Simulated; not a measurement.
# ZrRh (Pm-3m): following an unstable mode

Aim: this structure of ZrRh (Pm-3m) is to be tested for unstable modes, and one is followed downhill.

Calculated with an electronic-structure code; DFT PBEsol, scalar-relativistic, plane waves, PAW; PAW set soft_1.

**1. The structure**

The structure is cubic, space group Pm-3m (No. 221). The conventional cell has a = 3.254 Å, b = 3.254 Å, c = 3.254 Å, α = 90.00°, β = 90.00°, γ = 90.00°. Nearest to Zr lie 8 Rh at 2.82 Å. Rh has 8 Zr at 2.82 Å nearest. Farther neighbours are not listed.

**2. The dispersion**

The cell comes from relaxations at this level that are not shown. Stability and thermal properties need the whole zone. Linear response on a 4×4×4 q mesh gives force constants as far as a supercell of that size would.

The input, input.yaml:

```yaml
crystal:
  lattice:
    - [3.2539339008, 0.0, 0.0]
    - [0.0, 3.2539339008, 0.0]
    - [0.0, 0.0, 3.2539339008]
  atoms:
    - { symbol: Zr, position: [0.5, 0.5, 0.5] }
    - { symbol: Rh, position: [0.0, 0.0, 0.0] }
kpoints:
  mp_grid: { grid: [16, 16, 16] }
hamiltonian:
  xc: pbesol
  pseudopotentials: { kind: paw, paw: { folder: soft_1 }, xc_functional: pbe }
scf:
  occupations: { method: methfessel_paxton, width: 0.2 }
output:
  eigenvalues: true
phonons:
  method: dfpt
  qmesh: [4, 4, 4]
  temperatures: { t_max: 1000, t_step: 50 }
  qpath:
    path:
      - [[0.0, 0.0, 0.0], [0.0, 0.5, 0.0], [0.5, 0.5, 0.0], [0.0, 0.0, 0.0], [0.5, 0.5, 0.5], [0.0, 0.5, 0.0]]
      - [[0.5, 0.5, 0.5], [0.5, 0.5, 0.0]]
    npoints: 10
```

Started as:

```bash
> dft run input.yaml --threads 4 --pin off --max-ram 10240MiB --backend cpu --events-out ev --progress --plain --runs-dir out
```

Numbers of over 12 decimals in the logs are rounded to 6 here.

The log of the run:

```text
Engine: dft, aarch64-unknown-linux-gnu
Pseudopotentials: kind: paw
Pseudopotential: Zr, paw, valence charge 12, recommended cutoff 420 eV (normal), soft_1/Zr.paw
Pseudopotential: Rh, paw, valence charge 17, recommended cutoff 420 eV (normal), soft_1/Rh.paw
Functional definition: PBEsol
  exchange = pbesol_x
  correlation = pbesol_c
Crystal: 2 atoms, lattice volume = 34.453 Å³
Basis set: ecut = 420 eV, 691 PW (Γ), exchange–correlation on 48×48×48 points (8 copies of the dense FFT grid, shifted against one another)
Bands: 19, of which v1, the nominal top of the filled ones, is band 15 counted from 1 (14 counted from 0)
Symmetry: 48 space group operations
k-points: 165 of 4096
Non-local potential: Zr, projectors of the file, l = 0: 3, l = 1: 2, l = 2: 2, l = 3: 1
Non-local potential: Rh, projectors of the file, l = 0: 3, l = 1: 2, l = 2: 2, l = 3: 1
PAW form: soft (Blöchl's): semilocal exchange-correlation on the pseudo side does not see the compensation charge
PAW frozen core: Zr, regenerated for the run's functional, and the local potential with it (the file was generated under x = pbe(κ = 0.804, μ = 0.219515), c = pbe(β = 0.066725))
PAW frozen core: Rh, regenerated for the run's functional, and the local potential with it (the file was generated under x = pbe(κ = 0.804, μ = 0.219515), c = pbe(β = 0.066725))
PAW one-centre angular grid: Zr, 590 points (default); XC on 64 Gauss nodes
PAW one-centre angular grid: Rh, 590 points (default); XC on 64 Gauss nodes
Initial density: superposition of atomic densities (chi_scale 0.1, normalization cell, long waves kept (reshape's long-wave potential 0.00 eV rms))
Initial wavefunctions: pseudopotential atomic-orbital guess
Functional: x = pbesol(κ = 0.804, μ = 0.123457), c = pbesol(β = 0.046)
SCF iter   1: F=—  HF=-10474.904607 eV  |F-HF|=—  |Δ(HF+E_count)|=         —  Δρ=3.15e-1  dr2=5.79e1  ethr=3.10e-3  ⟨swp⟩=4.1  Hψ=12153  notcnv=0
preconditioner: auto → none  [metal: Δε(μ)=0.014 eV  Ē_g=4.864 eV  σ=0.200 eV  W_gap=0.06  n_scr=6 (ndim 8)  ℏωp=22.8 eV  f_vac=0.000  D(μ)=2.05/eV (n_scr^D=18)  sad-step TF]
SCF iter   2: F=—  HF=-10471.644586 eV  |F-HF|=—  |Δ(HF+E_count)|=    3.26e0  S|Δr|=    0.00e0  Δρ=2.19e-1  dr2=3.03e1  ethr=3.10e-3  ⟨swp⟩=2.1  Hψ=7270  notcnv=0
SCF iter   3: F=—  HF=-10468.966710 eV  |F-HF|=—  |Δ(HF+E_count)|=    2.68e0  S|Δr|=    0.00e0  Δρ=3.54e-2  dr2=1.32e-1  ethr=3.10e-3  ⟨swp⟩=3.7  Hψ=6963  notcnv=0
SCF iter   4: F=—  HF=-10468.946859 eV  |F-HF|=—  |Δ(HF+E_count)|=   1.99e-2  S|Δr|=    0.00e0  Δρ=6.29e-3  dr2=1.05e-2  ethr=4.56e-4  ⟨swp⟩=1.0  Hψ=4473  notcnv=0
SCF iter   5: F=—  HF=-10468.945451 eV  |F-HF|=—  |Δ(HF+E_count)|=   1.41e-3  S|Δr|=    0.00e0  Δρ=2.76e-3  dr2=2.86e-3  ethr=3.63e-5  ⟨swp⟩=2.3  Hψ=5029  notcnv=0  defer=1
SCF iter   6: F=—  HF=-10468.945083 eV  |F-HF|=—  |Δ(HF+E_count)|=   3.68e-4  S|Δr|=    0.00e0  Δρ=4.87e-4  dr2=1.37e-4  ethr=9.86e-6  ⟨swp⟩=1.1  Hψ=3230  notcnv=0  defer=1
SCF iter   7: F=—  HF=-10468.945066 eV  |F-HF|=—  |Δ(HF+E_count)|=   1.65e-5  S|Δr|=    0.00e0  Δρ=5.19e-5  dr2=6.22e-7  ethr=4.71e-7  ⟨swp⟩=1.8  Hψ=3885  notcnv=0  defer=1
SCF iter   8: F=—  HF=-10468.945068 eV  |F-HF|=—  |Δ(HF+E_count)|=   2.31e-6  S|Δr|=    0.00e0  Δρ=1.45e-5  dr2=1.01e-7  ethr=2.14e-9  ⟨swp⟩=2.0  Hψ=5267  notcnv=0  defer=1
SCF iter   9: F=—  HF=-10468.945068 eV  |F-HF|=—  |Δ(HF+E_count)|=   1.21e-8  S|Δr|=    0.00e0  Δρ=9.67e-7  dr2=2.94e-10  ethr=3.48e-10  ⟨swp⟩=1.2  Hψ=3355  notcnv=0  defer=1
SCF iter  10: F=-10468.945068 eV  HF=-10468.945068 eV  |F-HF|=7.28e-12  |Δ(HF+E_count)|=  1.02e-10  S|Δr|=    0.00e0  Δρ=1.31e-7  dr2=8.31e-12  ethr=1.00e-12  ⟨swp⟩=4.0  Hψ=15438  notcnv=0
SCF 1 converged in 10 iterations: F = -10468.945068 eV  dr2 = 8.31e-12
  greatest PAW one-centre occupation: 0.999 electrons in one spin orbital (limit 2), on the Rh atom at site 1 (counted from 0), in its partial waves of l = 0
phonons: the bands overlap, so this run is a metal and interpolates without the dipole-dipole term. If the crystal is really an insulator or semiconductor, its LO-TO splitting is missing
NSCF: frozen V_eff on 165 k-points
NSCF: frozen V_eff on 405 k-points
DFPT response loops at q = (0, 0, 0) (fractional): preconditioner auto → Kerker (q_TF=auto, 2.651 Å⁻¹) (partly filled bands, converged f_vac=0.000); β = 1.00, the filter's whole step (`scf.mixing.beta` (0.50) is not read by the response loops under this deck's `scf.mixing.preconditioner`; to damp them name `kerker` or `kerker_dos`, under which they read `scf.mixing.beta`, and type it under 1.00, their step now; both keys bind the ground state too); Broyden in place of MSR1
NSCF: frozen V_eff on 2592 k-points
DFPT response loops at q = (0, 0, 0.25) (fractional): mixed as the last ones told, above
NSCF: frozen V_eff on 1458 k-points
DFPT response loops at q = (0, 0, -0.5) (fractional): mixed as the last ones told, above
NSCF: frozen V_eff on 4608 k-points
DFPT response loops at q = (0, 0.25, 0.25) (fractional): mixed as the last ones told, above
NSCF: frozen V_eff on 2592 k-points
DFPT response loops at q = (0, 0.25, -0.5) (fractional): mixed as the last ones told, above
NSCF: frozen V_eff on 1458 k-points
DFPT response loops at q = (0, -0.5, -0.5) (fractional): mixed as the last ones told, above
NSCF: frozen V_eff on 4352 k-points
DFPT response loops at q = (0.25, 0.25, 0.25) (fractional): mixed as the last ones told, above
NSCF: frozen V_eff on 4608 k-points
DFPT response loops at q = (0.25, 0.25, -0.5) (fractional): mixed as the last ones told, above
NSCF: frozen V_eff on 2592 k-points
DFPT response loops at q = (0.25, -0.5, -0.5) (fractional): mixed as the last ones told, above
NSCF: frozen V_eff on 810 k-points
DFPT response loops at q = (-0.5, -0.5, -0.5) (fractional): mixed as the last ones told, above
SCF converged after 10 iterations
Stability not checked: this state was not tested for a lower state beside it, because cold or Methfessel-Paxton smearing, or corrected tetrahedra, fill the levels in a way that the test cannot read (fill_not_monotonic; see scf.lower_state_search)
Free energy (F): -10468.945068 eV
Harris-Foulkes:  -10468.945068 eV  (|F-HF|=7.28e-12)
Internal energy: -10468.942110 eV  (E = F + TS)
E sigma→0 (E₀):  -10468.944329 eV
Entropy (-TS):   -0.002958 eV (-1.479 meV/atom)
Fermi energy:    18.724992 eV
--- Per-component energies (eV) ---
  E_band       = -194.814716
  E_kinetic    = 856.367088
  E_local      = -2303.521189  (includes V_loc(G=0)·N_el)
  E_nonlocal   = 377.300016
  E_hartree    = 849.386463
  E_xc         = -355.540304
  E_vxc        = -436.687869  (∫ρ·V_xc dr)
  E_paw        = -6451.065923  (= ΣΔE_a)
  E_vpaw       = -387.045763  (= ΣTr[D̂ρ^β])
  E_aug_tail   = 0.000048  (compensation charges beyond the density's cutoff)
  E_ewald      = -3442.310230
  E_core_change = 0.441921  (= ΣΔE_core)
  E_smearing   = -0.002958  (= −TS)
  E_closure    = -0.000000  (closes the sum)
  Σ components = -10468.945068   (vs F -10468.945068, Δ=0.00e0)
--- Band table (eV; the first three rows and the last of 165) ---
  k-point 0: bands = [... 11 lower, 16.3054, 16.3054, 16.3054, 19.8272, 19.8272, 23.0510, 23.0510, 23.0510]
  k-point 1: bands = [... 11 lower, 16.2982, 16.2982, 16.3235, 19.7503, 19.8574, 22.7816, 22.7816, 23.0090]
  k-point 2: bands = [... 11 lower, 16.2791, 16.2791, 16.3761, 19.5289, 19.9375, 22.1765, 22.1765, 22.8891]
  k-point 164: bands = [... 11 lower, 16.4438, 16.4438, 16.4438, 17.7456, 17.7456, 23.6558, 23.6558, 24.3634]
--- Phonons (Γ-DFPT): 2 representative perturbations + reference (Σ response iterations 6) ---
  ASR residual: 5.625e-5 → 0.000e0 eV/Å²; symmetrization residual: 2.390e-5 eV/Å²
  ASR residual per site (eV/Å²): 5.62e-5 3.88e-5
  Γ frequencies (cm⁻¹): 0.00 0.00 0.00 163.46 163.46 163.46
--- Phonons (arbitrary-q DFPT): 10 irreducible q on the 4×4×4 mesh ---
  q = [0.0000, 0.0000, 0.0000] (star 1, of the zone-centre solve; hermiticity 1.01e-5, symmetrization 2.02e-12): -0.00 -0.00 0.00 163.46 163.46 163.46
  q = [0.0000, 0.0000, 0.2500] (star 6, 4 solved perturbations in 4032 linear systems a pass and spin channel, the states on 1296 of 4096 k-point pairs; hermiticity 4.32e-6, symmetrization 9.85e-14): 52.76 52.76 96.85 149.34 149.34 165.39
  q = [0.0000, 0.0000, -0.5000] (star 3, 4 solved perturbations in 2268 linear systems a pass and spin channel, the states on 729 of 4096 k-point pairs; hermiticity 2.67e-14, symmetrization 3.51e-13): 86.25 86.25 103.04 103.04 115.07 223.08
  q = [0.0000, 0.2500, 0.2500] (star 12, 4 solved perturbations in 7056 linear systems a pass and spin channel, the states on 2304 of 4096 k-point pairs; hermiticity 3.88e-6, symmetrization 1.34e-13): 41.40 66.83 67.80 134.33 156.39 174.35
  q = [0.0000, 0.2500, -0.5000] (star 12, 6 solved perturbations on 1296 of 4096 k-point pairs; hermiticity 3.87e-6, symmetrization 1.64e-14): 44.27 68.92 83.31 115.51 162.32 213.66
  q = [0.0000, -0.5000, -0.5000] (star 3, 4 solved perturbations in 2268 linear systems a pass and spin channel, the states on 729 of 4096 k-point pairs; hermiticity 4.85e-6, symmetrization 1.26e-13): 53.39 53.39 70.03 123.96 198.31 198.31
  q = [0.2500, 0.2500, 0.2500] (star 8, 2 solved perturbations on 2176 of 4096 k-point pairs; hermiticity 1.60e-6, symmetrization 2.31e-13): -49.84 35.55 35.55 159.68 162.53 162.53
  q = [0.2500, 0.2500, -0.5000] (star 12, 4 solved perturbations in 7056 linear systems a pass and spin channel, the states on 2304 of 4096 k-point pairs; hermiticity 2.80e-6, symmetrization 3.68e-13): 28.20 65.82 74.31 141.21 160.09 203.73
  q = [0.2500, -0.5000, -0.5000] (star 6, 4 solved perturbations in 4032 linear systems a pass and spin channel, the states on 1296 of 4096 k-point pairs; hermiticity 3.91e-6, symmetrization 1.16e-13): 51.53 78.63 78.63 152.70 195.44 195.44
  q = [-0.5000, -0.5000, -0.5000] (star 1, 2 solved perturbations on 405 of 4096 k-point pairs; hermiticity 5.59e-14, symmetrization 2.47e-12): 74.58 74.58 74.58 192.39 192.39 192.39
  sum rule: each row above includes the acoustic sum rule's correction from the zone centre's row sums; it moved no ω² by more than (0.41 cm⁻¹)²
  mesh force constants: q→R imaginary residual 1.97e-18; ASR residual 5.625e-5 → 0.000e0 eV/Å²; symmetrization residual 3.553e-15 eV/Å²
  interpolated dispersion: 62 rows × 6 modes
  density of states and harmonic sums: on the 20×20×20 q-mesh, interpolated from the force constants of a 4×4×4 supercell (no non-analytic term)
  largest difference from the sums on the solved wave vectors: F 2.43e-2 eV, S 3.10e-5 and C_V 7.41e-6 eV/K
  zero-point energy: 0.041226 eV/cell   skipped modes (ω ≤ 0): 28, of them read as no rigid motion or as one in doubt: 25 (9.350e-2 modes/cell left out, lowest -49.84 cm⁻¹)   left out of the sums: 1.56e-2 of the cell's modes: C_V's classical limit lies that fraction below 3 k_B per atom; for a crystal, a wire or a layer, F and S can be off by more, and a phonons.interpolated_qmesh denser along its periods is the remedy for the sampling
```

The job ended after 10 min (4 threads of Arm Neoverse V1, shared host; peak memory 3.6 GiB).

Numbers from this step:

| Item | Value |
| --- | --- |
| volume per atom | 17.23 Å³ |
| gap on the k-mesh | 0 eV |
| sum-rule residual before enforcement | 5.62e-5 eV/Å² |
| lowest frequency on the path | -49.84 cm⁻¹ |
| point group | m-3m |
| highest frequency on the path or at a solved wavevector | 223.1 cm⁻¹ |
| highest optical mode at the zone centre (no LO-TO term) | 163.5 cm⁻¹ |
| lowest optical zone-centre mode | 163.5 cm⁻¹ |
| lowest mode on the q mesh (acoustic modes at Γ apart) | -49.84 cm⁻¹ |

Frequencies (cm⁻¹) solved at each irreducible wavevector; negative means imaginary. Frequencies by wavevector, by row:

```tsv
q in reciprocal lattice units	star	mode 1	mode 2	mode 3	mode 4	mode 5	mode 6
0 0 0	1	0	0	0	163.5	163.5	163.5
0 0 0.25	6	52.8	52.8	96.8	149.3	149.3	165.4
0 0 -0.5	3	86.2	86.2	103	103	115.1	223.1
0 0.25 0.25	12	41.4	66.8	67.8	134.3	156.4	174.3
0 0.25 -0.5	12	44.3	68.9	83.3	115.5	162.3	213.7
0 -0.5 -0.5	3	53.4	53.4	70	124	198.3	198.3
0.25 0.25 0.25	8	-49.8	35.5	35.5	159.7	162.5	162.5
0.25 0.25 -0.5	12	28.2	65.8	74.3	141.2	160.1	203.7
0.25 -0.5 -0.5	6	51.5	78.6	78.6	152.7	195.4	195.4
-0.5 -0.5 -0.5	1	74.6	74.6	74.6	192.4	192.4	192.4
```

Interpolated from a 4×4×4 q mesh. Phonon branches along the path, in cm⁻¹:

```tsv
point	branch 1	branch 2	branch 3	branch 4	branch 5	branch 6
Γ	0	0	0	164	164	164
halfway	53	53	97	149	149	165
X	86	86	103	103	115	223
halfway	44	69	83	116	162	214
M	53	53	70	124	198	198
halfway	41	67	68	134	156	174
Γ	0	0	0	164	164	164
halfway	-50	36	36	160	162	162
R	75	75	75	192	192	192
halfway	28	66	74	141	160	204
X	86	86	103	103	115	223
jump to R	75	75	75	192	192	192
halfway	52	79	79	153	195	195
M	53	53	70	124	198	198
```

The phonon branches as a text plot (rows in cm⁻¹):

```
    217 |      *****                                  ****
    206 |           ***                             **
    195 |     *       ****                   *******      *******
    183 |    *       *    ***               *    *
    172 |           *      ******        ***      **       *
    161 |****                *  *********          **       *
    149 |   *      *          ***      *             **      *
    138 |    *    *          ***    *               *  *      *
    126 |     *  *   ********        **              *  *      **
    115 |      **  **                                 ** *
    104 |    ******                                     **
     92 |   *    *            **     **                 *
     81 |      *******   **         *       **  ***  *********
     70 |  *  *   *** ***  ***  *          * ***** ** **  *   * *
     58 |   **     * ******   *          ** *     *  **    ** ***
     47 | *          ** ****** *   *                         *
     35 |  *        *           **      *  *       * *
     24 |**                   *     ****            *
     13 |*                     * * *
      1 |                       ***
    -10 |
    -21 |
    -33 |
    -44 |                               ***
         Γ      X      M          Γ            R        X|R     M
```

Symmetry leaves 10 wavevectors to solve. The lowest mode among them, the acoustic zeros apart, lies at q = (0.25, 0.25, 0.25) and is imaginary, 49.8i cm⁻¹, so the energy falls along it.

**3. The mode frozen in, largest atomic shift 0 Å**

The mode followed lies at q = (0.25, 0.25, 0.25) with frequency 49.8i cm⁻¹, the softest among the wavevectors solved. At small amplitude the distorted cell has space group no. 166 by a symmetry search on the positions. The undistorted cell that holds it gives the zero of energy on the same k mesh.

System of this step: ZrRh. The structure is cubic, space group Pm-3m (No. 221). Conventional cell: a = 3.254 Å, b = 3.254 Å, c = 3.254 Å, α = 90.00°, β = 90.00°, γ = 90.00°. Nearest to Zr lie 8 Rh at 2.82 Å. Nearest to Rh lie 8 Zr at 2.82 Å. Farther neighbours are not listed.

The input, input.yaml:

```yaml
crystal:
  lattice:
    - [-3.2539339008, 0.0, 3.2539339008]
    - [-3.2539339008, 3.2539339008, 0.0]
    - [-3.2539339008, -6.5078678017, -3.2539339008]
  atoms:
    - { symbol: Zr, position: [0.875, 0.25, 0.375] }
    - { symbol: Zr, position: [0.625, 0.75, 0.125] }
    - { symbol: Zr, position: [0.375, 0.25, 0.875] }
    - { symbol: Zr, position: [0.125, 0.75, 0.625] }
    - { symbol: Rh, position: [0.0, 0.0, 0.0] }
    - { symbol: Rh, position: [0.75, 0.5, 0.75] }
    - { symbol: Rh, position: [0.5, 0.0, 0.5] }
    - { symbol: Rh, position: [0.25, 0.5, 0.25] }
kpoints:
  mp_grid: { grid: [10, 10, 10] }
hamiltonian:
  xc: pbesol
  pseudopotentials: { kind: paw, paw: { folder: soft_1 }, xc_functional: pbe }
scf:
  occupations: { method: methfessel_paxton, width: 0.2 }
output:
  forces: true
  stress: true
  eigenvalues: true
```

The log of the run:

```text
[...]
Crystal: 8 atoms, lattice volume = 137.812 Å³
Basis set: ecut = 420 eV, 2713 PW (Γ), exchange–correlation on 64×64×108 points (8 copies of the dense FFT grid, shifted against one another)
Bands: 70, of which v1, the nominal top of the filled ones, is band 58 counted from 1 (57 counted from 0)
Symmetry: 48 space group operations
[...]
k-points: 116 of 1000
[...]
k-point 0: bands = [... 54 lower, 16.4433, 16.4436, 17.7495, 17.7495, 19.8255, 19.8255, 19.8255, 19.8255, ... 8 higher]
  k-point 1: bands = [... 54 lower, 16.4279, 16.4628, 17.7928, 17.7928, 19.6721, 19.6721, 19.8168, 19.8168, ... 8 higher]
  k-point 2: bands = [... 54 lower, 16.3876, 16.4888, 17.9154, 17.9154, 19.4326, 19.4326, 19.7874, 19.7874, ... 8 higher]
  k-point 115: bands = [... 54 lower, 17.3113, 17.3113, 18.4425, 18.5147, 18.5147, 19.1908, 19.2109, 19.2109, ... 8 higher]
[key lines of the parts left out:]
SCF converged after 8 iterations
Free energy (F): -41875.790938 eV
Fermi energy:    18.732425 eV
P = ⅓ Tr σ = -0.0376 GPa (-0.376 kbar)
```

It took 19 s on 4 threads; peak memory 1 GiB; 76 s of CPU time.

This step gave:

```
pressure                         : -0.03758 GPa
energy from the undistorted cell : 0 meV/atom
```

The run ends at a pressure of -0.04 GPa.

**4. The mode frozen in, largest atomic shift 0.08 Å**

The atoms are moved along the unstable eigenvector, the largest shift by 0.08 Å, with the cell fixed.

input.yaml, the sections that differ from step 3:

```yaml
crystal:
  lattice:
    - [-3.2539339008, 0.0, 3.2539339008]
    - [-3.2539339008, 3.2539339008, 0.0]
    - [-3.2539339008, -6.5078678017, -3.2539339008]
  atoms:
    - { symbol: Zr, position: [0.875, 0.25, 0.375] }
    - { symbol: Zr, position: [0.6274757268, 0.7450485464, 0.1175728196] }
    - { symbol: Zr, position: [0.375, 0.25, 0.875] }
    - { symbol: Zr, position: [0.1225242732, 0.7549514536, 0.6324271804] }
    - { symbol: Rh, position: [-0.0035486294, 0.0070972587, 0.0106458881] }
    - { symbol: Rh, position: [0.7535486294, 0.4929027413, 0.7393541119] }
    - { symbol: Rh, position: [0.5035486294, -0.0070972587, 0.4893541119] }
    - { symbol: Rh, position: [0.2464513706, 0.5070972587, 0.2606458881] }
# kpoints, hamiltonian, scf, output: as in step 3
```

The log of the run:

```text
[...]
Crystal: 8 atoms, lattice volume = 137.812 Å³
Basis set: ecut = 420 eV, 2713 PW (Γ), exchange–correlation on 64×64×108 points (8 copies of the dense FFT grid, shifted against one another)
Bands: 70, of which v1, the nominal top of the filled ones, is band 58 counted from 1 (57 counted from 0)
Symmetry: 12 space group operations
[...]
k-points: 116 of 1000
[...]
k-point 0: bands = [... 54 lower, 16.4585, 16.4996, 17.7176, 17.7176, 19.7284, 19.7284, 19.7824, 19.7824, ... 8 higher]
  k-point 1: bands = [... 54 lower, 16.4412, 16.5331, 17.7616, 17.7616, 19.6115, 19.6115, 19.7943, 19.7943, ... 8 higher]
  k-point 2: bands = [... 54 lower, 16.4260, 16.6027, 17.8852, 17.8852, 19.3890, 19.3891, 19.7585, 19.7585, ... 8 higher]
  k-point 115: bands = [... 54 lower, 17.3230, 17.3260, 18.3439, 18.4626, 18.5852, 19.0741, 19.1505, 19.2665, ... 8 higher]
[key lines of the parts left out:]
SCF converged after 9 iterations
Free energy (F): -41875.794618 eV
Fermi energy:    18.691362 eV
P = ⅓ Tr σ = -0.0813 GPa (-0.813 kbar)
```

Wall time 21 s (4 threads); peak memory 1 GiB; 81 s of CPU time.

This step gave:

```
pressure                         : -0.08133 GPa
energy from the undistorted cell : -0.513 meV/atom
```

The energy, extrapolated to zero smearing, is -0.51 meV/atom against the undistorted cell.

The run ends at a pressure of -0.08 GPa, with forces up to 0.10 eV/Å.

**5. Energy along the mode, all amplitudes (two of the runs are shown above)**

An imaginary frequency means negative curvature, so the energy should fall and then rise again as anharmonic terms take over.

This step gave:

- depth at the lowest point sampled: 0.513 meV/atom
- largest atomic shift at that point: 0.08 Å

The energy from the parent by largest atomic shift:

```tsv
largest atomic shift (Å)	energy from the parent (meV/atom)
0.0000	0
0.0400	-0.383
0.0800	-0.513
0.1400	3.44
0.2200	23.8
```

Displacement at unit largest shift by atom:

```tsv
atom	x (Å)	y (Å)	z (Å)	size
Zr1	0.000	0.000	0.000	0.000
Zr2	0.403	0.403	0.403	0.698
Zr3	0.000	0.000	0.000	0.000
Zr4	-0.403	-0.403	-0.403	0.698
Rh5	-0.577	-0.577	-0.577	0.999
Rh6	0.577	0.577	0.577	0.999
Rh7	0.577	0.577	0.577	0.999
Rh8	-0.577	-0.577	-0.577	0.999
```

The lowest of the steps tried is at 0.08 Å, 0.513 meV/atom below the parent; the bottom of the well need not coincide with a step.

[end of part 1 of 2]

[Logs are printed without paths, hosts, clocks, repeated set-up lines and the standing remarks that a program may print on its own settings, such as how far it seeks lower states.]

[Hosts, paths, dates, database ids (printed as entryN), source tags and the programs' standing remarks are cut or masked in the printed files.]
